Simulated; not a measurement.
# Al2O3 (R-3c): As_O, q = +1, part 2 of 2

Wanted: the geometry of As_O at charge +1 in Al2O3 (R-3c), and the states that it brings. We take a cell of 80 host atoms with 1 O taken out and 1 As put in.

Plane-wave PAW DFT, PBEsol; relaxation and single points of a defect supercell at fixed charge in a uniform background.

So far: The starting structure; Relaxing the atoms, PBEsol.

**2. Relaxing the atoms, PBEsol (continued)**

Level of this step: plane-wave PAW DFT, PBEsol; relaxation of all atoms of a defect supercell at fixed charge in a uniform background; PAW set soft_1.

The steps of the relaxation:

```csv
step,energy less that of the first step (eV),largest force component (eV/Å)
1,0.0000,11.3882
2,-6.6848,4.4134
3,-9.6262,1.0511
4,-9.6913,0.7220
5,-9.8403,0.1766
6,-9.8519,0.1422
7,-9.8540,0.2871
8,-9.8607,0.0757
9,-9.8619,0.0561
10,-9.8631,0.0559
11,-9.8671,0.1103
12,-9.8634,0.6426
13,-9.8929,0.2345
14,-9.9091,0.4509
15,-9.9605,0.2071
16,-9.9705,0.1547
17,-9.9733,0.0333
18,-9.9738,0.0157
```

Relaxation step 12 was tried and not accepted.

The atoms that moved most (Å, from the sites as typed, ahead of the random displacement, the mean shift of all atoms taken out):

```
atom      dx      dy      dz  length
 O57   0.139   0.302  -0.371   0.498
 Al2  -0.409   0.049  -0.145   0.437
Al41   0.143   0.292   0.161   0.363
Al54   0.322  -0.045   0.075   0.333
As49  -0.238   0.091   0.149   0.295
Al53  -0.059  -0.170  -0.068   0.192
 O25  -0.148  -0.064  -0.085   0.182
 O65   0.018   0.132   0.121   0.180
```

The largest force component ends at 0.0157 eV/Å, within the tolerance of 0.02 eV/Å. The energy fell by 9.97 eV, counted from the randomly displaced start.

Neighbours of As49 at the end:

| atom | distance (Å) |
| --- | --- |
| O57 | 2.094 |
| Al2 | 2.152 |
| Al41 | 2.198 |
| Al54 | 2.280 |
| Al53 | 2.353 |
| O65 | 2.676 |
| O16 | 2.759 |
| O47 | 2.762 |
| O58 | 2.763 |
| O26 | 2.793 |

**3. Single point on the relaxed structure**

The relaxed structure is kept and the sampling changed to a 2×2×2 shifted mesh. This run also reports how far each state near the gap is spread.

The sampling is now a 2×2×2 shifted mesh.

Input file qp1.point/input.yaml:

```yaml
crystal:
  checkpoint: "../qp1.relax.run"
  host: checkpoint
total_charge: 1
basis:
  ecutwfc: 420
  xc_grid: 2
hamiltonian:
  xc: pbesol
  pseudopotentials: { kind: paw, paw: { folder: soft_1 }, xc_functional: pbe }
kpoints:
  mp_grid: { grid: [2, 2, 2], shift: [0.5, 0.5, 0.5] }
scf:
  occupations: { method: fermi_dirac, width: 0.01 }
  max_iter: 60
output:
  forces: true
  eigenvalues: true
  charged_corrections:
    epsilon: [3.29, 3.29, 3.26]
    static_epsilon: [9.66, 9.66, 11.75]
    defect_position: [0.625, 0.277916, 0.472084]
  eigenstates: { localisation: true }
  populations: true
  band_densities: [{ bands: [v1, v1] }, { bands: [c1, c1] }]
  write_density: true
  write_potential: true
  volumetric_format: npy
checkpoint:
  read: "../qp1.relax.run"
  write: "../qp1.point.run"
  compress: false
  write_wavefunctions: false
  write_every: 100000
```

Started as:

```console
dft run input.yaml --threads 4 --pin off --max-ram 7536MiB --backend cpu --events-out ev --progress --plain --runs-dir out
```

Numbers of over 12 decimals in the logs are rounded to 6 here.

What it wrote:

```text
[...]
crystal.checkpoint: the structure is that of <dir>, a `relax` run, at its step 18: its result, under pbesol at a charge of 1 e; 80 atoms read, 0 with a starting moment; crystal.structure_sha256 for this input is
[...]
Crystal: 80 atoms, lattice volume = 684.717 Å³
Basis set: ecut = 420 eV, 13355 PW (Γ), exchange–correlation on 144×144×144 points (8 copies of the dense FFT grid, shifted against one another)
Bands: 276, of which v1, the nominal top of the filled ones, is band 196 counted from 1 (195 counted from 0)
Symmetry: 1 space group operations
[...]
k-points: 4 of 8 (time reversal used)
[...]
Stability of the state it starts from, as read at its close in the unpolarized treatment: not read negative (Ritz values of 1 − χ₀K, real part plus size of imaginary part, from 1.1 to 1.7, by its mixing steps under no symmetry)
[...]
iter 1 solved again at ethr=2.80e-7 eV; its pass at ethr=3.10e-3 eV (dr2=1.10e-3 eV) is discarded
[...]
SCF iter   6: F=-48084.481474 eV  HF=-48084.481474 eV  |F-HF|=4.47e-9  |Δ(HF+E_count)|=   6.46e-8  Δρ=1.12e-6  dr2=1.03e-8  ethr=1.33e-11  ⟨swp⟩=13.0  Hψ=7479  notcnv=0
SCF 1 converged in 6 iterations: F = -48084.481474 eV  dr2 = 1.03e-8
[...]
SCF converged after 6 iterations
Free energy (F): -48084.481474 eV
[...]
Internal energy: -48084.481474 eV  (E = F + TS)
E sigma→0 (E₀):  -48084.481474 eV
Fermi energy:    10.910274 eV
[...]
--- Forces (eV/Å), atoms counted from 1 ---
  atom   1  Al    -0.00291279     0.00887049     0.00917514
  atom   2  Al    -0.02640790    -0.00421633    -0.00408813
  [... 13 atoms left out ...]
  atom  16  O     -0.00104808     0.01262731    -0.00325959
  [... 24 atoms left out ...]
  atom  41  Al     0.02304823     0.01724342    -0.01552512
  [... 3 atoms left out ...]
  atom  45  O      0.00516081    -0.00473745    -0.00918575
  [... 3 atoms left out ...]
  atom  49  As    -0.00936876     0.01051629     0.00585196
  [... 3 atoms left out ...]
  atom  53  Al     0.00899868    -0.00549811    -0.01035210
  atom  54  Al    -0.00241788    -0.01095767     0.00469612
  [... 2 atoms left out ...]
  atom  57  O     -0.00447343    -0.00011394     0.02809076
  atom  58  O     -0.01675395     0.01751906    -0.00891868
  [... 21 atoms left out ...]
  atom  80  O     -0.01289482    -0.01567158     0.00009285
  max |Σ_I F_I| component: 9.86e-6 eV/Å
[...]
F Makov-Payne    = n/a  (the rows are of the electrons' constant alone; dft place-levels tells what screens the charge)
[...]
--- Band table (eV) ---
[...]
[... further k-points left out ...]
--- Löwdin populations: 80 sites ---
  site symbol       q [e]
     0     Al      1.7301
     1     Al      1.8732
  [... 13 atoms left out ...]
    15      O      6.7827
  [... 24 atoms left out ...]
    40     Al      1.8792
  [... 3 atoms left out ...]
    44      O      6.7553
  [... 3 atoms left out ...]
    48     As     14.8916
  [... 3 atoms left out ...]
    52     Al      1.8246
    53     Al      1.7823
  [... 2 atoms left out ...]
    56      O      6.6642
    57      O      6.7755
  [... 21 atoms left out ...]
    79      O      6.7796
  spilling = 0.007781 (of n_electrons = 392.000000)
--- Band densities, each state counted as filled ---
  window                                       electrons  max residual (eV)  cut levels
  bands: [v1, v1]                               2.000000             3.5e-9           0
  bands: [c1, c1]                               2.000000             2.3e-4           0
```

The job ended after 1.9 min (4 threads of Arm Neoverse N1, shared host; peak memory 3.6 GiB).

In the SCF lines HF is the Harris–Foulkes energy and dr2 the Hartree energy of the density residual, in eV; the loop may stop once dr2 is under the threshold and the program's other checks hold. Hψ counts applications of the Hamiltonian.

Under PBEsol at a 2×2×2 shifted mesh the largest force component on this structure is 0.03 eV/Å.

States next to the filling edge at the first k-point, on the run's own zero (eigenstates.tsv). The participation number counts the atoms that a state is spread over, of 80; bands count from 0.

```
spin  band  energy (eV)  occupation  participation  largest share on  share
both   190        7.560        2.00           27.2               O37   0.11
both   191        7.645        2.00           39.3               O56   0.06
both   192        7.673        2.00           23.9               O18   0.13
both   193        7.745        2.00           26.3               O16   0.11
both   194        9.377        2.00            6.3              As49   0.36
both   195        9.929        2.00            5.4              As49   0.39
both   196       11.905        0.00            4.5              As49   0.43
both   197       14.198        0.00           76.6               O57   0.03
both   198       15.601        0.00           69.7              Al12   0.03
both   199       16.151        0.00           19.7              Al12   0.17
both   200       16.339        0.00           25.9              Al53   0.10
```

Under PBEsol at the first k-point of a 2×2×2 shifted mesh, the highest filled state is spread over 5 of 80 atoms, and the lowest empty one, 1.98 eV above it, is spread over 5 of 80 atoms.

Valence electrons by atom (Löwdin), nearest atoms first, with the excess over far atoms of the same element, which can also hold differences between inequivalent host sites (the log counts sites from 0):

| atom | distance from the centre (Å) | electrons | excess |
| --- | --- | --- | --- |
| As49 | 0.30 | 14.892 | - |
| Al53 | 2.11 | 1.825 | 0.092 |
| Al54 | 2.19 | 1.782 | 0.050 |
| Al41 | 2.22 | 1.879 | 0.147 |
| O57 | 2.24 | 6.664 | -0.106 |
| Al2 | 2.30 | 1.873 | 0.141 |
| O45 | 2.62 | 6.755 | -0.015 |
| O16 | 2.65 | 6.783 | 0.013 |

Smooth density of the highest filled band in the ac plane at fractional y = 0.278, through the centre, with atoms of Al and O and As within 0.45 Å of it.

Ten even steps from '0' (0.00 Å⁻³) to '9' (0.18 Å⁻³), each cell a mean:
```
00000000000000000000000000000
00000000000000000000000000000
00000000000000000000000000000
00000000000000000000000000000
00000000000000000000000000000
00000000000000000000000000000
00000000000000000000000000000
00000000000000000000000000000
00000000000000111000000000000
00000000000001355310000000000
00000000000001489730000000000
00000000001100279531000000000
00000000000000025311000000000
00000000000000001111222000000
00000000000000000000233200000
00000000000000000000122200000
00000000000000000000001100000
00000000000000000000000000000
00000000000000000000000000000
00000000000000000000000000000
00000000000000000000000000000
00000000000000000000000000000
00000000000000000000000000000
00000000000000000000000000000
```
Columns run along a (10.3 Å), rows up along c (10.3 Å). Atoms in or near the plane, at fractional coordinates: Al at (0.32, 0.33), O at (0.39, 0.02), O at (0.12, 0.47), Al at (0.33, 0.82), O at (0.36, 0.53), O at (0.13, 0.97), Al at (0.86, 0.29), O at (0.87, 0.03), As at (0.61, 0.47), Al at (0.82, 0.83), O at (0.62, 0.97).

Smooth density of the lowest empty band in the ac plane at fractional y = 0.278, through the centre, with atoms of Al and O and As within 0.45 Å of it.

Values in Å⁻³, 13 rows by 16 columns, each cell a mean:
```
0.00 0.00 0.00 0.00 0.00 0.00 0.01 0.00 0.00 0.01 0.01 0.00 0.00 0.00 0.00 0.00
0.00 0.00 0.00 0.00 0.00 0.00 0.00 0.00 0.01 0.00 0.00 0.00 0.00 0.00 0.00 0.00
0.00 0.00 0.00 0.00 0.00 0.00 0.00 0.00 0.01 0.01 0.00 0.00 0.00 0.00 0.00 0.00
0.00 0.00 0.00 0.00 0.00 0.00 0.00 0.00 0.01 0.01 0.00 0.00 0.00 0.00 0.00 0.00
0.00 0.00 0.00 0.00 0.00 0.00 0.00 0.01 0.03 0.03 0.01 0.00 0.00 0.00 0.00 0.00
0.00 0.00 0.00 0.00 0.00 0.00 0.00 0.01 0.06 0.17 0.16 0.04 0.00 0.00 0.00 0.00
0.00 0.00 0.00 0.00 0.00 0.00 0.00 0.01 0.03 0.06 0.10 0.08 0.01 0.01 0.00 0.00
0.00 0.00 0.00 0.00 0.00 0.00 0.00 0.00 0.04 0.17 0.21 0.08 0.01 0.00 0.00 0.00
0.00 0.00 0.00 0.00 0.00 0.00 0.00 0.00 0.00 0.04 0.13 0.14 0.06 0.01 0.00 0.00
0.00 0.00 0.00 0.00 0.00 0.00 0.00 0.00 0.00 0.00 0.01 0.03 0.03 0.01 0.00 0.00
0.00 0.00 0.00 0.00 0.00 0.00 0.00 0.00 0.00 0.00 0.00 0.00 0.00 0.00 0.00 0.00
0.00 0.00 0.00 0.00 0.00 0.00 0.00 0.00 0.00 0.00 0.00 0.00 0.00 0.00 0.00 0.00
0.00 0.00 0.00 0.00 0.00 0.00 0.00 0.00 0.00 0.00 0.00 0.00 0.00 0.00 0.00 0.00
```
Columns run along a (10.3 Å), rows up along c (10.3 Å). Atoms in or near the plane, at fractional coordinates: Al at (0.32, 0.33), O at (0.39, 0.02), O at (0.12, 0.47), Al at (0.33, 0.82), O at (0.36, 0.53), O at (0.13, 0.97), Al at (0.86, 0.29), O at (0.87, 0.03), As at (0.61, 0.47), Al at (0.82, 0.83), O at (0.62, 0.97).

Electrostatic potential energy in the ac plane at fractional y = 0.278, through the centre, with atoms of Al and O and As within 0.45 Å of it. With pseudopotentials it is smooth inside the atoms' cores, unlike the true potential.

Ten even steps from '_' (-23 eV) to '@' (14 eV), each cell a mean:
```
%%##::____::##%%%%##::__--##%%%%==______**%%####++::==##%%
%%%%##::____****++********%%%%%%%%==____--**++++**##%%%%%%
@@@@@@@@##**##++==++++**%%@@@@@@@@@@##++##**==++++++##%%@@
@@@@@@@@@@@@%%**++%%%%++**%%@@@@@@@@@@@@@@%%++**%%**++##@@
%%%%@@@@@@@@@@%%++**##**==##@@@@@@@@@@@@@@@@##++****==**%%
%%####@@@@@@@@@@%%**++====##%%%%%%@@@@@@@@@@@@%%**++++**%%
%%##**##%%@@@@@@@@@@%%####%%%%##****%%@@@@@@@@@@@@%%##%%%%
@@%%**++**##@@@@@@@@@@@@@@@@@@%%**++##%%%%@@@@@@@@@@@@@@@@
@@%%##++++**%%@@@@@@@@@@@@@@@@%%%%######%%@@@@@@@@@@@@@@@@
@@@@%%##****##%%%%%%@@@@@@@@%%##****####%%%%@@@@@@@@@@@@@@
@@##++**##%%%%%%++--++%%@@@@%%++======**%%%%@@##==++%%%%@@
%%++____::##%%%%**..__==%%@@%%++**@@%%++**%%@@%%::__--##%%
%%##::____::##%%##**::--%%@@@@##++%%@@%%++##%%@@##--::**%%
%%%%##--__..**++++++**##%%@@@@@@##++**##==++##########%%%%
@@@@@@@@##**##++++**++**%%@@@@@@@@##++====**##++==++**%%@@
@@@@@@@@@@@@%%**++%%%%++**%%@@@@@@@@@@%%%%%%##++++**++**%%
%%%%@@@@@@@@@@%%**++##++++##%%@@@@@@@@@@@@@@%%##++****==**
######%%@@@@@@@@%%**++==++##%%%%##%%@@@@@@@@@@%%##++++==++
####**##%%@@@@@@@@@@%%%%##%%%%%%##**##%%@@@@@@@@@@%%******
%%%%##****##@@@@@@@@@@@@@@@@@@%%##++++**%%@@@@@@@@@@@@%%%%
@@%%##**++**##@@@@@@@@@@@@@@@@@@%%**++++**%%@@@@@@@@@@@@@@
@@@@%%##**++**%%@@@@@@@@@@@@@@@@@@%%**++**%%%%%%%%@@@@@@@@
@@%%++**######%%%%++==##%%%%%%%%****##%%##%%%%==::++%%%%%%
%%++____::##%%%%%%--__..**%%%%##::__..++%%%%%%++____==%%%%
```
Columns run along a (10.3 Å; values clipped at the 3rd and 97th percentile), rows up along c (10.3 Å). Atoms in or near the plane, at fractional coordinates: Al at (0.32, 0.33), O at (0.39, 0.02), O at (0.12, 0.47), Al at (0.33, 0.82), O at (0.36, 0.53), O at (0.13, 0.97), Al at (0.86, 0.29), O at (0.87, 0.03), As at (0.61, 0.47), Al at (0.82, 0.83), O at (0.62, 0.97).

From the caveats of place-levels on the PBEsol run of this state at a 2×2×2 shifted mesh, each cut to its opening words:

- charge +1: its alignment with the host at atomic sites is doubtful: the mean over the far sites moves by +0.0547 eV from their farther parts to their nearer, more than [...]
- charge +1: its displacements don't fall off away from the defect: farther atoms stand 0.033 Å off the host's places

**4. Outcome**

```json
{
 "charge": "+1",
 "total moment": "none, the run has no spin polarisation",
 "energy gained in the first finished relaxation of this state as set up": "9.97 eV, from the randomly displaced start",
 "largest displacement from the ideal sites": "0.50 Å",
 "neighbours of As49": "O 2.09, Al 2.15, Al 2.20, Al 2.28, Al 2.35, O 2.68 Å",
 "correction by place-levels, image charge and alignment (PBEsol)": "0.44 eV",
 "move of As49 off its site": "0.30 Å",
 "highest filled state at the first k-point": "spread over 5 of 80 atoms",
 "lowest empty state at the first k-point": "1.98 eV above it, spread over 5 of 80 atoms"
}
```

**Reading.** At charge +1 the cell relaxes by 9.97 eV from its start (a figure that depends in part on that start) in its first finished relaxation; after the last one (PBEsol) atoms stand up to 0.50 Å from the ideal sites; at the first k-point the highest filled state is spread over 5 of 80 atoms and the lowest empty one lies 1.98 eV above it. place-levels (PBEsol) holds charge +1 at 0 μB (lowest) and 2 μB (0.45 eV over the lowest), and puts (+1/0) at 2.72 eV above the valence top, with a gap of 6.04 eV. The energy fell by 9.974 eV from the randomly displaced start; against the sites as typed, O57 ends farthest off, by 0.50 Å, once the mean shift is taken out. Against a neutral run at the same places, place-levels reads the difference in charge as narrow (1.33 Å where it is widest against the cell, wide from 1.36 Å); the carrier so read can be that of either run. What this leaves open: PBEsol makes the gap too small and tends to spread out bound carriers.

[Logs are printed without paths, hosts, clocks, repeated set-up lines and the standing remarks that a program may print on its own settings, such as how far it seeks lower states.]

[Hosts, paths, dates, database ids (printed as entryN), source tags and the programs' standing remarks are cut or masked in the printed files.]

[A defect's name tells the site on which it was built; relaxed atoms can leave that site.]

[For some hosts the program warned that the k-mesh of the response run may be too coarse for force constants and the static dielectric constant; such warnings are not shown here.]
